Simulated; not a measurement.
# LaB2Rh3 (P6/mmm): electron–phonon coupling and resistivity

Aim: how strongly do electrons couple to phonons in LaB2Rh3 (P6/mmm), and what resistivity does that give?

Calculated with an electronic-structure code; DFT PBEsol, scalar-relativistic, plane waves, PAW.

Experimental background.

For LaRh3B2 (arc-melted polycrystal), “Role of electronic correlations in the Kagome lattice superconductor LaRh3B2” (2022, arxiv:2212.02899) gives, by heat capacity: Sommerfeld coefficient γ (normal-state Sommerfeld coefficient extrapolated to T=0) 11.8 mJ/(mol K²).

## 1. The starting structure

The structure is hexagonal, space group P6/mmm (No. 191). The conventional cell has a = 5.483 Å, b = 5.483 Å, c = 3.141 Å, α = 90.00°, β = 90.00°, γ = 120.00°. Nearest to La lie 2 La at 3.14 Å and 12 Rh at 3.16 Å and 6 B at 3.17 Å. Nearest to B lie 6 Rh at 2.23 Å and 5 B at 3.14 to 3.17 Å and 3 La at 3.17 Å. Rh has 4 B at 2.23 Å and 6 Rh at 2.74 to 3.14 Å and 4 La at 3.16 Å nearest. Farther neighbours are not listed.

As a file:

```cif
data_structure
_symmetry_space_group_name_H-M 'P 1'
_symmetry_Int_Tables_number 1
_cell_length_a 5.4830
_cell_length_b 5.4830
_cell_length_c 3.1410
_cell_angle_alpha 90.000
_cell_angle_beta 90.000
_cell_angle_gamma 120.000
_cell_volume 81.78
loop_
_atom_site_label
_atom_site_type_symbol
_atom_site_fract_x
_atom_site_fract_y
_atom_site_fract_z
_atom_site_occupancy
La1 La 0.00000 0.00000 0.00000 1
B2 B 0.33333 0.66667 0.00000 1
B3 B 0.66667 0.33333 0.00000 1
Rh4 Rh 0.50000 0.00000 0.50000 1
Rh5 Rh 0.50000 0.50000 0.50000 1
Rh6 Rh 0.00000 0.50000 0.50000 1
```

## 2. A first look on a coarse mesh

A single point on a coarse mesh shows the starting pressure, whether the crystal is a metal and what a step costs.

input.yaml

```yaml
crystal:
  lattice:
    - [5.483, 0.0, 0.0]
    - [-2.7415, 4.748417289, 0.0]
    - [0.0, 0.0, 3.141]
  atoms:
    - { symbol: La, position: [0.0, 0.0, 0.0] }
    - { symbol: B, position: [0.3333333333, 0.6666666667, 0.0] }
    - { symbol: B, position: [0.6666666667, 0.3333333333, 0.0] }
    - { symbol: Rh, position: [0.5, 0.0, 0.5] }
    - { symbol: Rh, position: [0.5, 0.5, 0.5] }
    - { symbol: Rh, position: [0.0, 0.5, 0.5] }
kpoints:
  mp_grid: { grid: [6, 6, 6] }
hamiltonian:
  xc: pbesol
scf:
  occupations: { method: gaussian, width: 0.1 }
output:
  forces: true
  stress: true
  eigenvalues: true
```

Run with:

```bash
$ dft run input.yaml --threads 16 --pin off --max-ram 61440MiB --backend cuda --events-out ev --progress --plain --runs-dir out
```

Numbers of over 12 decimals in the logs are rounded to 6 here.

The log of the run:

```text
[the first part of the log is left out]
  E_band       = -369.085724
  E_kinetic    = 2011.027185
  E_local      = -6453.638358  (includes V_loc(G=0)·N_el)
  E_nonlocal   = 1190.267126
  E_hartree    = 2415.859508
  E_xc         = -866.656285
  E_vxc        = -1060.781069  (∫ρ·V_xc dr)
  E_paw        = -16052.681595  (= ΣΔE_a)
  E_vpaw       = -887.678781  (= ΣTr[D̂ρ^β])
  E_aug_tail   = 0.002518  (compensation charges beyond the density's cutoff)
  E_ewald      = -7732.256717
  E_core_change = 1.027530  (= ΣΔE_core)
  E_smearing   = -0.011736  (= −TS)
  E_closure    = -0.000000  (closes the sum)
  Σ components = -25487.060824   (vs F -25487.060824, Δ=0.00e0)
--- Forces (eV/Å), atoms counted from 1 ---
  atom   1  La     0.00000000     0.00000000     0.00000000
  atom   2  B      0.00000000    -0.00000000     0.00000000
  atom   3  B     -0.00000000     0.00000000    -0.00000000
  atom   4  Rh     0.00000000    -0.00000000     0.00000000
  atom   5  Rh    -0.00000000     0.00000000     0.00000000
  atom   6  Rh     0.00000000     0.00000000     0.00000000
  max |Σ_I F_I| component: 2.78e-17 eV/Å
--- Stress (GPa, compression-positive) ---
       -4.881339       0.000000       0.000000
        0.000000      -4.881339      -0.000000
        0.000000      -0.000000      -3.375820
  P = ⅓ Tr σ = -4.3795 GPa (-43.795 kbar)
--- Band table (eV; the first three rows and the last of 28) ---
  k-point 0: bands = ["-60.4863", "-60.4399", "-60.4399", "-28.8559", "-28.5108", "-28.5108", "-28.3956", "-28.3414", "-28.3414", "-28.2170", "-28.2170", "-28.1074", "-14.1998", "2.0165", "2.0165", "3.3414", "7.7527", "11.8465", "11.8465", "12.0030", "12.5073", "12.9040", "13.7317", "14.0428", "14.0428", "15.3515", "15.3515", "16.3284", "16.3284", "16.9143", "16.9143", "17.1580", "18.0745", "18.0745", "18.5742", "18.6914", "19.2588", "20.1331", "20.1331", "20.1687", "20.1687"]
  k-point 1: bands = ["-60.4851", "-60.4387", "-60.4387", "-28.8534", "-28.5085", "-28.5085", "-28.4175", "-28.3618", "-28.3618", "-28.2153", "-28.2153", "-28.1059", "-14.0948", "2.1041", "2.1041", "2.4661", "8.1849", "10.7574", "12.3176", "12.3176", "12.7886", "13.9585", "14.2555", "14.2555", "14.2709", "14.6188", "14.6188", "16.4046", "16.4046", "16.5330", "16.5330", "16.8948", "18.5828", "18.6806", "18.6806", "18.7061", "19.6127", "19.8913", "19.8913", "20.2618", "20.2618"]
  k-point 2: bands = ["-60.4826", "-60.4363", "-60.4363", "-28.8484", "-28.5039", "-28.5039", "-28.4612", "-28.4022", "-28.4022", "-28.2117", "-28.2117", "-28.1030", "-13.8731", "1.0267", "2.2864", "2.2864", "9.3351", "9.7704", "12.2005", "13.3493", "13.3493", "13.7073", "13.7073", "14.9224", "14.9644", "14.9644", "15.4232", "16.1704", "16.1704", "16.4383", "16.5632", "16.5632", "17.7308", "17.7308", "17.9071", "18.6000", "18.9174", "18.9174", "20.5019", "20.9149", "20.9149"]
  k-point 27: bands = ["-60.4583", "-60.4583", "-60.4351", "-28.6567", "-28.6567", "-28.4526", "-28.4526", "-28.4510", "-28.4224", "-28.2625", "-28.1755", "-28.1755", "-13.7590", "0.4656", "2.4089", "2.4089", "10.2372", "10.2372", "12.3868", "12.3868", "13.2315", "14.0364", "14.0364", "14.1647", "14.4410", "14.4410", "14.5045", "16.3049", "16.3049", "16.6316", "16.6316", "16.6356", "17.4835", "17.6183", "17.6183", "18.1187", "19.8652", "20.4175", "20.4175", "20.8643", "21.2270"]
```

The job ended after 1.5 s (1 × NVIDIA GB200 with 16 threads of Arm Neoverse V2, shared host; peak memory 1.1 GiB; 2.5 s of CPU time).

This step gave:

| Item | Value |
| --- | --- |
| pressure | -4.379 GPa |
| volume per atom | 13.63 Å³/atom |
| metallic on mesh | yes |
| gap on the k-mesh | 0 eV |

The start is at -4.4 GPa on this mesh and has no gap.

## 3. Relaxation

Lattice constant and positions set the bands and the force constants, so the cell is relaxed first.

input.yaml, as its differences from that of step 2:

```diff
@@ -13,3 +13,3 @@
 kpoints:
-  mp_grid: { grid: [6, 6, 6] }
+  mp_grid: { grid: [6, 6, 8] }
 hamiltonian:
@@ -22 +22,6 @@
   eigenvalues: true
+relax:
+  adjacent_minimum: "off"
+  f_tol: 0.005
+  max_steps: 80
+  cell: { stress_tol: 0.05 }
```

The log of the run:

```text
[...]
concurrent solve slots: 12 of 16 are kept, ahead of what memory takes: no pass of the eigensolver takes more rounds on 12
[...]
Crystal: 6 atoms, lattice volume = 81.778 Å³
Basis set: ecut = 420 eV, 1565 PW (Γ), exchange–correlation on 80×80×48 points (8 copies of the dense FFT grid, shifted against one another)
Bands: 41, of which v1, the nominal top of the filled ones, is band 34 counted from 1 (33 counted from 0)
Symmetry: 24 space group operations
[...]
k-points: 35 of 288
[...]
SCF iter   1: F=—  HF=-25487.045687 eV  |F-HF|=—  |Δ(HF+E_count)|=         —  Δρ=6.38e-3  dr2=2.77e-2  ethr=1.77e-3  ⟨swp⟩=4.6  Hψ=4946  notcnv=0
[...]
SCF iter   2: F=—  HF=-25487.041159 eV  |F-HF|=—  |Δ(HF+E_count)|=   4.53e-3  Δρ=3.09e-3  dr2=5.85e-3  ethr=4.07e-5  ⟨swp⟩=2.2  Hψ=2541  notcnv=0
[...]
SCF iter   6: F=-25487.039461 eV  HF=-25487.039462 eV  |F-HF|=2.67e-8  |Δ(HF+E_count)|=   2.49e-7  Δρ=7.74e-6  dr2=6.10e-8  ethr=1.47e-10  ⟨swp⟩=8.4  Hψ=6786  notcnv=0
SCF 1 converged in 6 iterations: F = -25487.039461 eV  dr2 = 6.10e-8
[...]
relax step   1: F+E_penalty+E_count = -25487.03946147 eV  Δ(F+E_penalty+E_count) = +0.000e0 eV  max|allowed force component| = 8.018e-17 eV/Å  Δτ_max = 0.0000 Å  P = -4.370 GPa  Ω = 81.778 Å³  (6 SCF iters, dr2 threshold 1.00e-7 eV, accepted)
[...]
Crystal: 6 atoms, lattice volume = 79.057 Å³
Basis set: ecut = 420 eV, 1553 PW (Γ), exchange–correlation on 80×80×48 points (8 copies of the dense FFT grid, shifted against one another)
[...]
iter 1 solved again at ethr=1.69e-4 eV; its pass at ethr=3.10e-3 eV (dr2=1.15e-1 eV) is discarded
SCF iter   1: F=—  HF=-25487.069937 eV  |F-HF|=—  |Δ(HF+E_count)|=         —  Δρ=9.26e-3  dr2=1.16e-1  ethr=1.69e-4  ⟨swp⟩=1.0  Hψ=7530  notcnv=0
[...]
SCF 2 converged in 6 iterations: F = -25487.051991 eV  dr2 = 3.77e-8
[...]
SCF 3 converged in 6 iterations: F = -25487.063851 eV  dr2 = 1.30e-8
[...]
SCF 4 converged in 6 iterations: F = -25487.064041 eV  dr2 = 6.78e-10
[...]
SCF 5 converged in 6 iterations: F = -25487.064130 eV  dr2 = 8.21e-10
[...]
SCF 6 converged in 8 iterations: F = -25487.063199 eV  dr2 = 1.50e-15
[...]
basis re-selected at this cell: Δ(F+E_penalty+E_count) = +9.305e-4 eV, ΔP = -0.004 GPa vs the last step (what re-selecting the basis moved, of the pressure what is left beyond the Pulay correction that the steps carried, after the strain that the cell walked since its last selection, with what the two solves' SCF thresholds leave and, on support functions, any second-order correction that the steps lacked; it is no m [...]
SCF converged after 8 iterations
Free energy (F): -25487.063199 eV
[...]
Internal energy: -25487.048747 eV  (E = F + TS)
E sigma→0 (E₀):  -25487.055973 eV
Entropy (-TS):   -0.014453 eV (-2.409 meV/atom)
Fermi energy:    18.517065 eV
[...]
--- Stress (GPa, compression-positive) ---
       -0.002096       0.000000      -0.000000
        0.000000      -0.002096      -0.000000
       -0.000000      -0.000000      -0.008965
  P = ⅓ Tr σ = -0.0044 GPa (-0.044 kbar)
--- Band table (eV; the first three rows and the last of 35) ---
  k-point 0: bands = [... 30 lower, 17.3367, 17.5836, 18.5610, 18.5610, 19.0674, 19.1885, 19.6964, 20.6502, ... 3 higher]
  k-point 1: bands = [... 30 lower, 17.0653, 17.4211, 19.0726, 19.0933, 19.0933, 19.3578, 19.7730, 20.5338, ... 3 higher]
  k-point 2: bands = [... 30 lower, 16.9002, 17.0676, 18.7086, 18.8260, 18.8260, 19.0851, 19.9904, 19.9904, ... 3 higher]
  k-point 34: bands = [... 30 lower, 17.0516, 17.0657, 17.9159, 18.0383, 18.0383, 18.5542, 20.3754, 20.9425, ... 3 higher]
--- Relaxed structure (5 steps of the walk, 5 accepted, 1 SCFs on fresh bases) ---
  F+E_penalty+E_count = -25487.06319933 eV   max|allowed force component| = 1.095e-16 eV/Å   (the final SCF, on the basis selected at the relaxed cell)
  cell:  # Å, volume = 80.0913 Å³
    - [5.440951, 0, 0]
    - [-2.720476, 4.712002, -1.150611247643274e-18]
    - [0, -7.611104308879375e-19, 3.123955]
  atoms:
    - { symbol: La, position: [0, 0, 0] }
    - { symbol: B, position: [0.333333, 0.666667, 0] }
    - { symbol: B, position: [0.666667, 0.333333, 0] }
    - { symbol: Rh, position: [0.5, 0, 0.5] }
    - { symbol: Rh, position: [0.5, 0.500000, 0.5] }
    - { symbol: Rh, position: [5.555153270982613e-17, 0.500000, 0.5] }
```

The job ended after 3.8 s (1 × NVIDIA GB200 with 16 threads; peak memory 1.2 GiB; 18 s of CPU time).

The steps of the relaxation:

```
step  energy less that of the first step (eV)  largest force component (eV/Å)  pressure (GPa)  volume (Å³)
   1                                   0.0000                          0.0000           -4.37        81.78
   2                                  -0.0125                          0.0000            3.07        79.06
   3                                  -0.0244                          0.0000           -0.23        80.19
   4                                  -0.0246                          0.0000           -0.08        80.13
   5                                  -0.0247                          0.0000            0.00        80.09
   6                                  -0.0237                          0.0000            0.00        80.09
```

The log counts 1 steps on a newly chosen plane-wave basis, not all of them marked here; energy and pressure can jump at such steps.

Forces are held to the 24 operations that the run works with; a distortion that breaks them can't arise in this run.

```
conventional cell, symmetrised  before  after  change
                         a (Å)   5.483  5.441  -0.8 %
                         b (Å)   5.483  5.441  -0.8 %
                         c (Å)   3.141  3.124  -0.5 %
              volume (Å³/atom)   13.63  13.35  -2.1 %
```

Final coordinates:

```xyz
6
Lattice="5.4410 0.0000 0.0000 -2.7205 4.7120 0.0000 0.0000 0.0000 3.1240" Properties=species:S:1:pos:R:3 pbc="T T T"
La    0.0000    0.0000    0.0000
B     0.0000    3.1413    0.0000
B     2.7205    1.5707    0.0000
Rh    2.7205    0.0000    1.5620
Rh    1.3602    2.3560    1.5620
Rh   -1.3602    2.3560    1.5620
```

This step gave:

```yaml
pressure: -0.004385 GPa
volume_per_atom: 13.35 Å³/atom
```

The largest force is now zero by symmetry and the largest stress component 0.0090 GPa.

## 4. Tight relaxation

No force is left; the cell is relaxed once more with another smearing and tight thresholds.

input.yaml, as its differences from that of step 3:

```diff
@@ -2,5 +2,5 @@
   lattice:
-    - [5.483, 0.0, 0.0]
-    - [-2.7415, 4.748417289, 0.0]
-    - [0.0, 0.0, 3.141]
+    - [5.4409512447, 0.0, 0.0]
+    - [-2.7204756223, 4.7120019986, 0.0]
+    - [0.0, 0.0, 3.1239552763]
   atoms:
@@ -17,3 +17,3 @@
 scf:
-  occupations: { method: gaussian, width: 0.1 }
+  occupations: { method: methfessel_paxton, width: 0.2 }
 output:
@@ -24,4 +24,4 @@
   adjacent_minimum: "off"
-  f_tol: 0.005
-  max_steps: 80
-  cell: { stress_tol: 0.05 }
+  f_tol: 0.001
+  max_steps: 60
+  cell: { stress_tol: 0.01 }
```

The log of the run:

```text
[the first part of the log is left out]
  E_closure    = -0.000000  (closes the sum)
  Σ components = -25487.056515   (vs F -25487.056515, Δ=0.00e0)
[...]
--- Stress (GPa, compression-positive) ---
       -0.000165      -0.000000      -0.000000
       -0.000000      -0.000165      -0.000000
       -0.000000      -0.000000       0.000856
  P = ⅓ Tr σ = 0.0002 GPa (0.002 kbar)
--- Band table (eV; the first three rows and the last of 35) ---
[...]
--- Relaxed structure (4 steps of the walk, 3 accepted, 1 SCFs on fresh bases) ---
[...]
cell:  # Å, volume = 80.0975 Å³
    - [5.438161, -2.8852680653310287e-11, 0.0]
    - [-2.719081, 4.709586, 0.0]
    - [0.0, 0.0, 3.127405]
  atoms:
    - { symbol: La, position: [0, 0, 0.0] }
    - { symbol: B, position: [0.333333, 0.666667, 0.0] }
    - { symbol: B, position: [0.666667, 0.333333, 0.0] }
    - { symbol: Rh, position: [0.500000, 0.0, 0.5] }
    - { symbol: Rh, position: [0.5, 0.5, 0.5] }
    - { symbol: Rh, position: [0.0, 0.500000, 0.5] }
```

Wall time 3.2 s (1 × NVIDIA GB200 with 16 threads); peak memory 1.2 GiB.

The steps of the relaxation:

```
step  energy less that of the first step (eV)  largest force component (eV/Å)  pressure (GPa)  volume (Å³)
   1                                   0.0000                          0.0000            0.00        80.09
   2                                   0.0000                          0.0000            0.06        80.07
   3                                   0.0000                          0.0000           -0.14        80.15
   4                                   0.0000                          0.0000            0.00        80.10
   5                                   0.0000                          0.0000            0.00        80.10
```

The log counts 1 steps on a newly chosen plane-wave basis, not all of them marked here; energy and pressure can jump at such steps. Relaxation step 3 was tried and not accepted.

```
conventional cell, symmetrised  before  after  change
                         a (Å)   5.441  5.438  -0.1 %
                         b (Å)   5.441  5.438  -0.1 %
                         c (Å)   3.124  3.127  +0.1 %
              volume (Å³/atom)   13.35  13.35  +0.0 %
```

Final coordinates:

```xyz
6
Lattice="5.4382 0.0000 0.0000 -2.7191 4.7096 0.0000 0.0000 0.0000 3.1274" Properties=species:S:1:pos:R:3 pbc="T T T"
La    0.0000    0.0000    0.0000
B     0.0000    3.1397    0.0000
B     2.7191    1.5699    0.0000
Rh    2.7191    0.0000    1.5637
Rh    1.3595    2.3548    1.5637
Rh   -1.3595    2.3548    1.5637
```

Numbers from this step:

* pressure: 1.75e-4 GPa

The largest force is now zero by symmetry and the largest stress component 8.6e-4 GPa, small enough for phonons.

[end of part 1 of 3]

[Logs are printed without paths, hosts, clocks, repeated set-up lines and the standing remarks that a program may print on its own settings, such as how far it seeks lower states.]

[Hosts, paths, dates, database ids (printed as entryN), source tags and the programs' standing remarks are cut or masked in the printed files.]
